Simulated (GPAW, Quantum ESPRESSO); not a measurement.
# SnSe (Fm-3m): the Sn K absorption edge

Aim: the Sn K edge of SnSe (Fm-3m) by two routes, a Lanczos recursion (XSpectra) and a sum over empty bands (GPAW), to see which features are robust.

Method: core-hole supercells, plane-wave PAW LDA (first program; GPAW 26.7.0 follows as the second), in Quantum ESPRESSO 7.5.

Most raw output is cut from this account.

**1. Set-up**

The structure is cubic, space group Fm-3m (No. 225). The conventional cell has a = 6.020 Å, b = 6.020 Å, c = 6.020 Å, α = 90.00°, β = 90.00°, γ = 90.00°. Nearest to Sn lie 6 Se at 3.01 Å. Se has 6 Sn at 3.01 Å nearest. Farther neighbours and most contacts between anions are not listed.

**2. Ground state of the crystal (Quantum ESPRESSO)**

The ground state comes first: it tells whether the system has a gap, which decides how the excited electron is treated.

File scf.in:

```
&control
   calculation='scf', prefix='x', pseudo_dir='../pp', outdir='tmp', tprnfor=.true.
/
&system
   ibrav=0, nat=2, ntyp=2, nbnd=14
   ecutwfc=47, ecutrho=280
   occupations='smearing', smearing='mv', degauss=0.015
/
&electrons
   conv_thr=2.0e-08, electron_maxstep=120
   mixing_beta=0.5
/
ATOMIC_SPECIES
Sn3 1.0 Sn.lda-dn-kjpaw.UPF
Se 1.0 Se.lda-n-kjpaw.UPF
CELL_PARAMETERS angstrom
  0.00000000 3.01000000 3.01000000
  3.01000000 0.00000000 3.01000000
  3.01000000 3.01000000 0.00000000
ATOMIC_POSITIONS crystal
Sn3  0.00000000 0.00000000 0.00000000
Se   0.50000000 0.50000000 0.50000000
K_POINTS automatic
8 8 8 0 0 0
```

File Sn.lda-dn-kjpaw.ld1.in:

```
&input
   title='Sn', zed=50., rel=1, iswitch=3, dft='PZ',
   config='[Kr] 5s2 5p2 4d10'
/
&inputp
   file_pseudopw='Sn.lda-dn-kjpaw.UPF', author='',
   lpaw=.true.,
   pseudotype=3,
   lloc=-1,
   rcloc=1.9,
   which_augfun='PSQ',
   rmatch_augfun_nc=.true.,
   nlcc=.true.,
   new_core_ps=.true.,
   rcore=1.2,
   tm=.true.,
   lgipaw_reconstruction=.true., use_paw_as_gipaw=.true.
/
6
5S  1  0  2.00  0.00  1.80  2.00  0.0
5S  1  0  0.00  3.00  1.80  2.00  0.0
5P  2  1  2.00  0.00  2.00  2.30  0.0
5P  2  1  0.00  6.00  2.00  2.30  0.0
4D  3  2 10.00  0.00  1.30  1.60  0.0
4D  3  2  0.00  4.50  1.30  1.60  0.0
```

File Se.lda-n-kjpaw.ld1.in:

```
&input
   title='Se', zed=34., rel=1, iswitch=3, dft='PZ',
   config='[Ar] 4s2 4p4 3d10 4d-1'
/
&inputp
   file_pseudopw='Se.lda-n-kjpaw.UPF', author='',
   lpaw=.true.,
   pseudotype=3,
   lloc=2,
   which_augfun='PSQ',
   rmatch_augfun_nc=.true.,
   nlcc=.true.,
   new_core_ps=.true.,
   rcore=1.8,
   tm=.true.,
   lgipaw_reconstruction=.true., use_paw_as_gipaw=.true.
/
5
4S  1  0  2.00  0.00  1.50  1.90  0.0
4S  1  0  0.00  0.30  1.50  1.90  0.0
4P  2  1  4.00  0.00  1.50  1.90  0.0
4P  2  1  0.00  0.30  1.50  1.90  0.0
4D  3  2 -2.00  0.50  1.90  1.90  0.0
```

On the command line:

```
$ OMP_NUM_THREADS=1 mpirun --oversubscribe --bind-to none -np 4 pw.x -nk 4 -in scf.in > scf.out
```

Elapsed: 4.5 s, on 4 MPI ranks of Arm Neoverse V1, shared host; peak memory 0.08 GiB.

Absorbing atoms carry a label of their own (element plus a letter or digit), as the spectrum program needs them as separate species.

On this mesh the highest filled and lowest empty levels lie 0.62 eV apart, but the smearing tails reach them, so the set-up went on as for a metal, with the excited electron kept in a neutral cell.

**3. Spectrum without a core hole, Sn atom 1 (Quantum ESPRESSO)**

This cheap baseline ignores the attraction of the hole: it shows the absorber's empty states as they are in the ground state.

The absorber has 6 Se at 3.01 Å (octahedral, site symmetry m-3m).

File xspectra.in:

```
&input_xspectra
   calculation='xanes_dipole', edge='K'
   prefix='x', outdir='tmp', xiabs=1, xe0=8.03
   xonly_plot=.false., x_save_file='xanes.sav'
   xniter=3000, xcheck_conv=20, xerror=0.005
   xcoordcrys=.false., xepsilon(1)=1, xepsilon(2)=0, xepsilon(3)=0
/
&plot
   xnepoint=57, xemin=-10, xemax=70, terminator=.true., cut_occ_states=.true.
   xgamma=4.25
/
&pseudos
   filecore='../Sn.wfc'
/
&cut_occ
   cut_desmooth=0.1, cut_stepl=0.05, cut_stepu=0.05, cut_ierror=1e-5
/
7 7 7 0 0 0
```

On the command line:

```
$ OMP_NUM_THREADS=1 mpirun --oversubscribe --bind-to none -np 4 xspectra.x -nk 4 -in xspectra.in > xspectra.out
```

The job ended after 10 s (4 MPI ranks; peak memory 0.07 GiB).

The Sn K spectrum, Sn atom 1, no core hole (energy from the energy zero of the input (xe0, at the border of filled and empty states); intensity scaled to a mean of 1 over the first 20 eV; the points at xe0, where the cut of filled states can leave a spike, are interpolated):

```tsv
E (eV)	intensity
-2.00	0.58
-1.25	0.68
-0.50	0.77
0.25	0.86
1.00	0.95
1.75	1.03
2.50	1.08
3.25	1.11
4.00	1.12
4.75	1.10
5.50	1.07
6.25	1.04
7.00	1.00
7.75	0.98
8.50	0.95
9.25	0.94
10.00	0.94
10.75	0.94
11.50	0.94
12.25	0.94
13.00	0.95
13.75	0.95
14.50	0.96
15.25	0.98
16.00	0.98
16.75	0.99
17.50	1.00
18.25	1.00
19.00	1.00
19.75	1.01
20.50	1.01
21.25	1.03
22.00	1.05
22.75	1.07
23.50	1.10
24.25	1.12
25.00	1.13
25.75	1.15
26.50	1.15
27.25	1.14
28.00	1.13
28.75	1.12
29.50	1.11
30.25	1.11
31.00	1.10
31.75	1.10
```

Main maxima below 30 eV (height): 4.3 eV (1.12) and 25.7 eV (1.15). A K edge sees empty p states on the absorber.

**4. Supercell without a hole, the energy reference (Quantum ESPRESSO)**

The photon energy needs a difference of total energies, so the cell and mesh of the coming hole run are first run without a hole.

File scf.in:

```
&control
   calculation='scf', prefix='x', pseudo_dir='../pp', outdir='tmp', tprnfor=.true.
/
&system
   ibrav=0, nat=8, ntyp=2, nbnd=49
   ecutwfc=47, ecutrho=280
   occupations='smearing', smearing='mv', degauss=0.015
/
&electrons
   conv_thr=8.0e-08, electron_maxstep=120
   mixing_beta=0.5
/
ATOMIC_SPECIES
Sn 1.0 Sn.lda-dn-kjpaw.UPF
Se 1.0 Se.lda-n-kjpaw.UPF
CELL_PARAMETERS angstrom
  0.00000000 -6.02000000 0.00000000
  -6.02000000 0.00000000 0.00000000
  0.00000000 0.00000000 -6.02000000
ATOMIC_POSITIONS crystal
Sn   0.00000000 0.00000000 0.00000000
Sn   0.50000000 0.00000000 0.50000000
Sn   0.00000000 0.50000000 0.50000000
Sn   0.50000000 0.50000000 0.00000000
Se   0.50000000 0.50000000 0.50000000
Se   0.00000000 0.50000000 0.00000000
Se   0.50000000 0.00000000 0.00000000
Se   0.00000000 0.00000000 0.50000000
K_POINTS automatic
4 4 4 0 0 0
```

On the command line:

```
$ OMP_NUM_THREADS=1 mpirun --oversubscribe --bind-to none -np 4 pw.x -nk 4 -in scf.in > scf.out
```

Elapsed: 24 s, on 4 MPI ranks; peak memory 0.25 GiB.

Reference energy: -935962.217 eV with the cores included.

**5. The atom with a core hole (Quantum ESPRESSO)**

The frozen core must hold the hole, so the absorber gets a data set of its own.

File Sn.lda-dn-kjpaw-1sch.ld1.in:

```
&input
   title='Sn', zed=50., rel=1, iswitch=3, dft='PZ',
   config='1s1 2s2 2p6 3s2 3p6 3d10 4s2 4p6 5s2 5p3 4d10'
/
&inputp
   file_pseudopw='Sn.lda-dn-kjpaw-1sch.UPF', author='',
   lpaw=.true.,
   pseudotype=3,
   lloc=-1,
   rcloc=1.9,
   which_augfun='PSQ',
   rmatch_augfun_nc=.true.,
   nlcc=.true.,
   new_core_ps=.true.,
   rcore=1.2,
   tm=.true.,
   zval=15,
   lgipaw_reconstruction=.true., use_paw_as_gipaw=.true.
/
6
5S  1  0  2.00  0.00  1.80  2.00  0.0
5S  1  0  0.00  3.00  1.80  2.00  0.0
5P  2  1  3.00  0.00  2.00  2.30  0.0
5P  2  1  0.00  6.00  2.00  2.30  0.0
4D  3  2  10.00  0.00  1.30  1.60  0.0
4D  3  2  0.00  4.50  1.30  1.60  0.0
```

On the command line:

```
$ ld1.x < Sn.lda-dn-kjpaw-1sch.ld1.in > Sn.lda-dn-kjpaw-1sch.ld1.out
```

It took 0.88 s on 1 MPI rank; peak memory 0.13 GiB.

Removing the core electron and adding it to the valence shell costs the free atom 29290.9 eV.

**6. Supercell with XCH, Sn atom 1 (Quantum ESPRESSO)**

The holes are 6.0 Å apart. The excited electron is kept in the cell, where it fills the lowest empty states and screens the hole.

scf.in: that of step 4 with these lines changed.

```diff
@@ -4,3 +4,3 @@
 &system
-   ibrav=0, nat=8, ntyp=2, nbnd=49
+   ibrav=0, nat=8, ntyp=3, nbnd=50
    ecutwfc=47, ecutrho=280
@@ -13,2 +13,3 @@
 ATOMIC_SPECIES
+Sn0 1.0 Sn.lda-dn-kjpaw-1sch.UPF
 Sn 1.0 Sn.lda-dn-kjpaw.UPF
@@ -20,3 +21,3 @@
 ATOMIC_POSITIONS crystal
-Sn   0.00000000 0.00000000 0.00000000
+Sn0  0.00000000 0.00000000 0.00000000
 Sn   0.50000000 0.00000000 0.50000000
```

On the command line:

```
$ OMP_NUM_THREADS=1 mpirun --oversubscribe --bind-to none -np 4 pw.x -nk 4 -in scf.in > scf.out
```

Run time: 27 s. Hardware: 4 MPI ranks; peak memory 0.25 GiB.

Energy with the hole: -906670.936 eV, cores included.

**7. Spectrum with XCH, Sn atom 1 (Quantum ESPRESSO)**

The Lanczos recursion gives the spectrum without computing empty bands; each polarisation needs a run of its own on the full k mesh. xe0 is set between filled and empty states, and states below it are cut, here at the Fermi level, which holds the excited electron. The file of filecore holds the core orbital, taken from the hole-free data set.

xspectra.in: that of step 3 with these lines changed.

```diff
@@ -2,3 +2,3 @@
    calculation='xanes_dipole', edge='K'
-   prefix='x', outdir='tmp', xiabs=1, xe0=8.03
+   prefix='x', outdir='tmp', xiabs=1, xe0=8.1521
    xonly_plot=.false., x_save_file='xanes.sav'
@@ -17,2 +17,2 @@
 /
-7 7 7 0 0 0
+4 4 4 0 0 0
```

On the command line:

```
$ OMP_NUM_THREADS=1 mpirun --oversubscribe --bind-to none -np 4 xspectra.x -nk 4 -in xspectra.in > xspectra.out
```

Elapsed: 14 s, on 4 MPI ranks; peak memory 0.17 GiB; 54 s of CPU time.

The Sn K spectrum, Sn atom 1, excited-electron core hole (neutral cell) (energy from the energy zero of the input (xe0, at the border of filled and empty states); intensity scaled to a mean of 1 over the first 20 eV; the points at xe0, where the cut of filled states can leave a spike, are interpolated):

```tsv
E (eV)	intensity
-2.0	0.64
-1.5	0.70
-1.0	0.77
-0.5	0.83
0.0	0.89
0.5	0.95
1.0	1.02
1.5	1.07
2.0	1.09
2.5	1.11
3.0	1.12
3.5	1.10
4.0	1.09
4.5	1.06
5.0	1.03
5.5	1.01
6.0	0.98
6.5	0.96
7.0	0.94
7.5	0.93
8.0	0.92
8.5	0.92
9.0	0.92
9.5	0.93
10.0	0.93
10.5	0.94
11.0	0.94
11.5	0.95
12.0	0.95
12.5	0.96
13.0	0.96
13.5	0.97
14.0	0.98
14.5	0.99
15.0	1.00
15.5	1.01
16.0	1.01
16.5	1.02
17.0	1.02
17.5	1.02
18.0	1.02
18.5	1.03
19.0	1.03
19.5	1.04
20.0	1.05
20.5	1.06
21.0	1.08
21.5	1.09
22.0	1.11
22.5	1.12
23.0	1.14
23.5	1.15
24.0	1.16
24.5	1.17
25.0	1.17
25.5	1.18
26.0	1.17
26.5	1.17
27.0	1.16
27.5	1.16
28.0	1.15
28.5	1.14
29.0	1.13
29.5	1.12
30.0	1.12
30.5	1.12
31.0	1.11
31.5	1.11
32.0	1.12
```

Main maxima below 30 eV (height): 2.9 eV (1.13) and 25.7 eV (1.18). 

**8. The field without a hole (GPAW)**

The second program starts from its own ground state, on the same cell and functional.

File scf.py:

```python
import numpy as np
from ase import Atoms
from ase.parallel import parprint, paropen
from gpaw import GPAW, PW, FermiDirac, Mixer, MixerDif, setup_paths
from gpaw.test import gen
setup_paths.insert(0, '.')
gen('Sn', name='nch1s', xcname='LDA', corehole=(1, 0, 0), write_xml=True)
from gpaw.mpi import world
world.barrier()

atoms = Atoms('SnSe',
    cell=[[0, 3.01, 3.01],
     [3.01, 0, 3.01],
     [3.01, 3.01, 0]],
    scaled_positions=[[0, 0, 0],
     [0.5, 0.5, 0.5]],
    pbc=True)
atoms.calc = calc = GPAW(legacy_gpaw=True, mode=PW(500), xc='LDA', setups={0: 'nch1s'},
    kpts={'size': (7, 7, 7), 'gamma': True}, occupations=FermiDirac(0.05),
    charge=0, mixer=Mixer(0.1, 5, 50), maxiter=150,
    convergence={'density': 0.0001}, txt='scf.txt')
energy = atoms.get_potential_energy() + calc.get_reference_energy()
ef = calc.get_fermi_level()
out = dict(energy=energy, fermi=ef, forces=atoms.get_forces().tolist())
parprint(f'all-electron energy {energy:.4f} eV, Fermi level {ef:.4f} eV')
ev = np.array([[calc.get_eigenvalues(k, s) for k in range(len(calc.get_ibz_k_points()))] for s in range(calc.get_number_of_spins())])
out['homo'], out['lumo'], out['counts'] = ev[ev < ef].max(), ev[ev > ef].min(), sorted(set((ev < ef).sum((0, 2)).tolist()))
out['filled'] = (ev[:, 0] < ef).sum(1).tolist()
import json
with paropen('out.json', 'w') as f:
    json.dump(out, f)
```

On the command line:

```
$ OMP_NUM_THREADS=1 mpirun -n 4 gpaw python scf.py
```

The mesh shows a gap of 0.73 eV, so the hole is first treated in a charged cell, without the excited electron.

**9. Spectrum without a core hole, Sn atom 1 (GPAW)**

This cheap baseline ignores the attraction of the hole: it shows the absorber's empty states as they are in the ground state. The data set with a hole of occupation 0 only carries the core orbital.

File xas.py:

```python
import numpy as np
from ase import Atoms
from ase.parallel import parprint, paropen
from gpaw import GPAW, PW, FermiDirac, Mixer, MixerDif, setup_paths
from gpaw.test import gen
setup_paths.insert(0, '.')
gen('Sn', name='nch1s', xcname='LDA', corehole=(1, 0, 0), write_xml=True)
from gpaw.mpi import world
world.barrier()

atoms = Atoms('SnSe',
    cell=[[0, 3.01, 3.01],
     [3.01, 0, 3.01],
     [3.01, 3.01, 0]],
    scaled_positions=[[0, 0, 0],
     [0.5, 0.5, 0.5]],
    pbc=True)
atoms.calc = calc = GPAW(legacy_gpaw=True, mode=PW(500), xc='LDA', setups={0: 'nch1s'},
    kpts={'size': (7, 7, 7), 'gamma': True}, occupations=FermiDirac(0.02),
    charge=0, mixer=Mixer(0.1, 5, 50), maxiter=150,
    convergence={'density': 0.0001}, txt='scf.txt')
energy = atoms.get_potential_energy() + calc.get_reference_energy()
ef = calc.get_fermi_level()
out = dict(energy=energy, fermi=ef, forces=atoms.get_forces().tolist())
parprint(f'all-electron energy {energy:.4f} eV, Fermi level {ef:.4f} eV')
ev = np.array([[calc.get_eigenvalues(k, s) for k in range(len(calc.get_ibz_k_points()))] for s in range(calc.get_number_of_spins())])
out['homo'], out['lumo'], out['counts'] = ev[ev < ef].max(), ev[ev > ef].min(), sorted(set((ev < ef).sum((0, 2)).tolist()))
out['filled'] = (ev[:, 0] < ef).sum(1).tolist()

from ase.units import Ha
from gpaw.xas import dipole_matrix_elements
nb = int(calc.get_number_of_electrons() / 2) + 36
top = nb
nscf = calc.fixed_density(kpts={'size': (7, 7, 7), 'gamma': True},
    convergence={'eigenstates': 1.0}, txt='nscf.txt')
nscf.diagonalize_full_hamiltonian(nbands=nb)
cell = atoms.cell.array
ops = [cell.T @ U.T @ np.linalg.inv(cell.T) for U in nscf.wfs.kd.symmetry.op_scc]
filled = [10]  # bands filled in the ground state, by spin
E = np.arange(-25, 34, 0.1)
fwhm = np.interp(E, [4, 25], [8.49, 8.49])
Y, X, zero, highest = 0, 0, 1e9, 1e9
for spin in range(nscf.get_number_of_spins()):
    wfs = nscf.wfs
    A = dipole_matrix_elements(wfs.setups[0])
    eps = np.zeros((wfs.kd.nibzkpts, nb))
    d = np.zeros((3, A.shape[1], wfs.kd.nibzkpts, nb), complex)
    for kpt in wfs.kpt_u:
        if kpt.s == spin and 0 in kpt.P_ani:
            eps[kpt.k] = kpt.eps_n * Ha
            d[:, :, kpt.k] = (kpt.weight * wfs.nspins / 2) ** 0.5 * np.inner(A, kpt.P_ani[0])
    world.sum(eps)
    world.sum(d)
    T = np.einsum('amkn,bmkn->abkn', d, d.conj()).real
    T = sum(np.einsum('ai,ijkn,bj->abkn', R, T, R) for R in ops) / len(ops)
    empty = np.ones_like(eps, bool) & (np.arange(nb) >= filled[spin])
    zero, highest = min(zero, eps[empty].min()), min(highest, eps[:, top - 1].min())
    lines = [(eps, T, empty)] if spin == 0 else lines + [(eps, T, empty)]
for eps, T, empty in lines:
    f = np.einsum('aakn->akn', T).reshape(3, -1)
    x = eps.ravel() - zero
    w = np.interp(x, E, fwhm) / 2.35482
    g = np.exp(-0.5 * ((E[:, None] - x) / w) ** 2) / (w * (2 * np.pi) ** 0.5)
    Y = Y + (f * empty.ravel()) @ g.T
    X = X + (f * ~empty.ravel()) @ g.T
out.update(E=E.round(2).tolist(), xas=Y.tolist(), xes=X.tolist(), zero=zero, valid=highest - zero, nk=len(eps), nb=nb)
for i in range(0, len(E), 10):
    parprint(f'{E[i]:7.2f}', *(f'{v:10.3e}' for v in Y[:, i]))
import json
with paropen('out.json', 'w') as f:
    json.dump(out, f)
```

On the command line:

```
$ OMP_NUM_THREADS=1 mpirun -n 4 gpaw python xas.py
```

The Sn K spectrum, Sn atom 1, no core hole (energy from the lowest empty level; intensity scaled to a mean of 1 over the first 20 eV):

```tsv
E (eV)	intensity
-2.0	0.64
-1.5	0.74
-1.0	0.84
-0.5	0.94
0.0	1.04
0.5	1.13
1.0	1.21
1.5	1.27
2.0	1.32
2.5	1.36
3.0	1.38
3.5	1.38
4.0	1.36
4.5	1.34
5.0	1.30
5.5	1.25
6.0	1.20
6.5	1.14
7.0	1.09
7.5	1.04
8.0	0.99
8.5	0.95
9.0	0.91
9.5	0.88
10.0	0.86
10.5	0.84
11.0	0.83
11.5	0.82
12.0	0.82
12.5	0.82
13.0	0.82
13.5	0.82
14.0	0.82
14.5	0.82
15.0	0.82
15.5	0.82
16.0	0.82
16.5	0.82
17.0	0.82
17.5	0.82
18.0	0.83
18.5	0.83
19.0	0.83
19.5	0.84
20.0	0.84
20.5	0.85
21.0	0.86
21.5	0.88
22.0	0.89
22.5	0.91
23.0	0.92
23.5	0.93
24.0	0.95
24.5	0.95
25.0	0.96
25.5	0.96
26.0	0.96
26.5	0.95
27.0	0.94
27.5	0.93
28.0	0.91
28.5	0.89
29.0	0.87
29.5	0.85
30.0	0.83
30.5	0.81
31.0	0.78
31.5	0.76
32.0	0.73
```

Main maxima below 28 eV (height): 3.2 eV (1.38) and 25.4 eV (0.96). 

The same matrix elements for filled bands give the Sn K emission of Sn atom 1 (ground-state approximation; energy from the lowest empty level, largest value 1):

```tsv
E (eV)	emission
-24.00	0.00
-23.25	0.00
-22.50	0.00
-21.75	0.00
-21.00	0.00
-20.25	0.00
-19.50	0.01
-18.75	0.01
-18.00	0.01
-17.25	0.02
-16.50	0.02
-15.75	0.03
-15.00	0.04
-14.25	0.05
-13.50	0.06
-12.75	0.08
-12.00	0.11
-11.25	0.15
-10.50	0.21
-9.75	0.28
-9.00	0.37
-8.25	0.48
-7.50	0.59
-6.75	0.71
-6.00	0.82
-5.25	0.91
-4.50	0.97
-3.75	1.00
-3.00	0.99
-2.25	0.95
-1.50	0.87
-0.75	0.77
0.00	0.66
0.75	0.54
1.50	0.42
2.25	0.32
3.00	0.24
```

Emission maxima: -3.6 eV (1.00).

**10. Reference energy of the supercell (GPAW)**

Total energies of two programs can't be mixed, so the cell and mesh of GPAW's hole run get a reference energy of their own.

scf.py: that of step 8 with these lines changed.

```diff
@@ -10,11 +10,17 @@
 
-atoms = Atoms('SnSe',
-    cell=[[0, 3.01, 3.01],
-     [3.01, 0, 3.01],
-     [3.01, 3.01, 0]],
+atoms = Atoms('Sn4Se4',
+    cell=[[0, -6.02, 0],
+     [-6.02, 0, 0],
+     [0, 0, -6.02]],
     scaled_positions=[[0, 0, 0],
-     [0.5, 0.5, 0.5]],
+     [0.5, 0, 0.5],
+     [0, 0.5, 0.5],
+     [0.5, 0.5, 0],
+     [0.5, 0.5, 0.5],
+     [0, 0.5, 0],
+     [0.5, 0, 0],
+     [0, 0, 0.5]],
     pbc=True)
 atoms.calc = calc = GPAW(legacy_gpaw=True, mode=PW(500), xc='LDA', setups={0: 'nch1s'},
-    kpts={'size': (7, 7, 7), 'gamma': True}, occupations=FermiDirac(0.05),
+    kpts={'size': (3, 3, 3), 'gamma': True}, occupations=FermiDirac(0.02),
     charge=0, mixer=Mixer(0.1, 5, 50), maxiter=150,
```

On the command line:

```
$ OMP_NUM_THREADS=1 mpirun -n 4 gpaw python scf.py
```

Reference energy: -935570.329 eV with the cores included.

[end of part 1 of 2]

[Logs are printed without paths, hosts, clocks, repeated set-up lines and the standing remarks that a program may print on its own settings, such as how far it seeks lower states.]

[Hosts, paths, dates, database ids (printed as entryN), source tags and the programs' standing remarks are cut or masked in the printed files.]

[Lists of maxima count a maximum above −3 eV only where it reaches 4 % of the highest in the window and stands out from its surroundings by 2 % of it (1.5 % where it reaches 55 %); shoulders and weaker maxima are passed over, and of the rest the first, up to two pre-edge ones and the few strongest are named.]
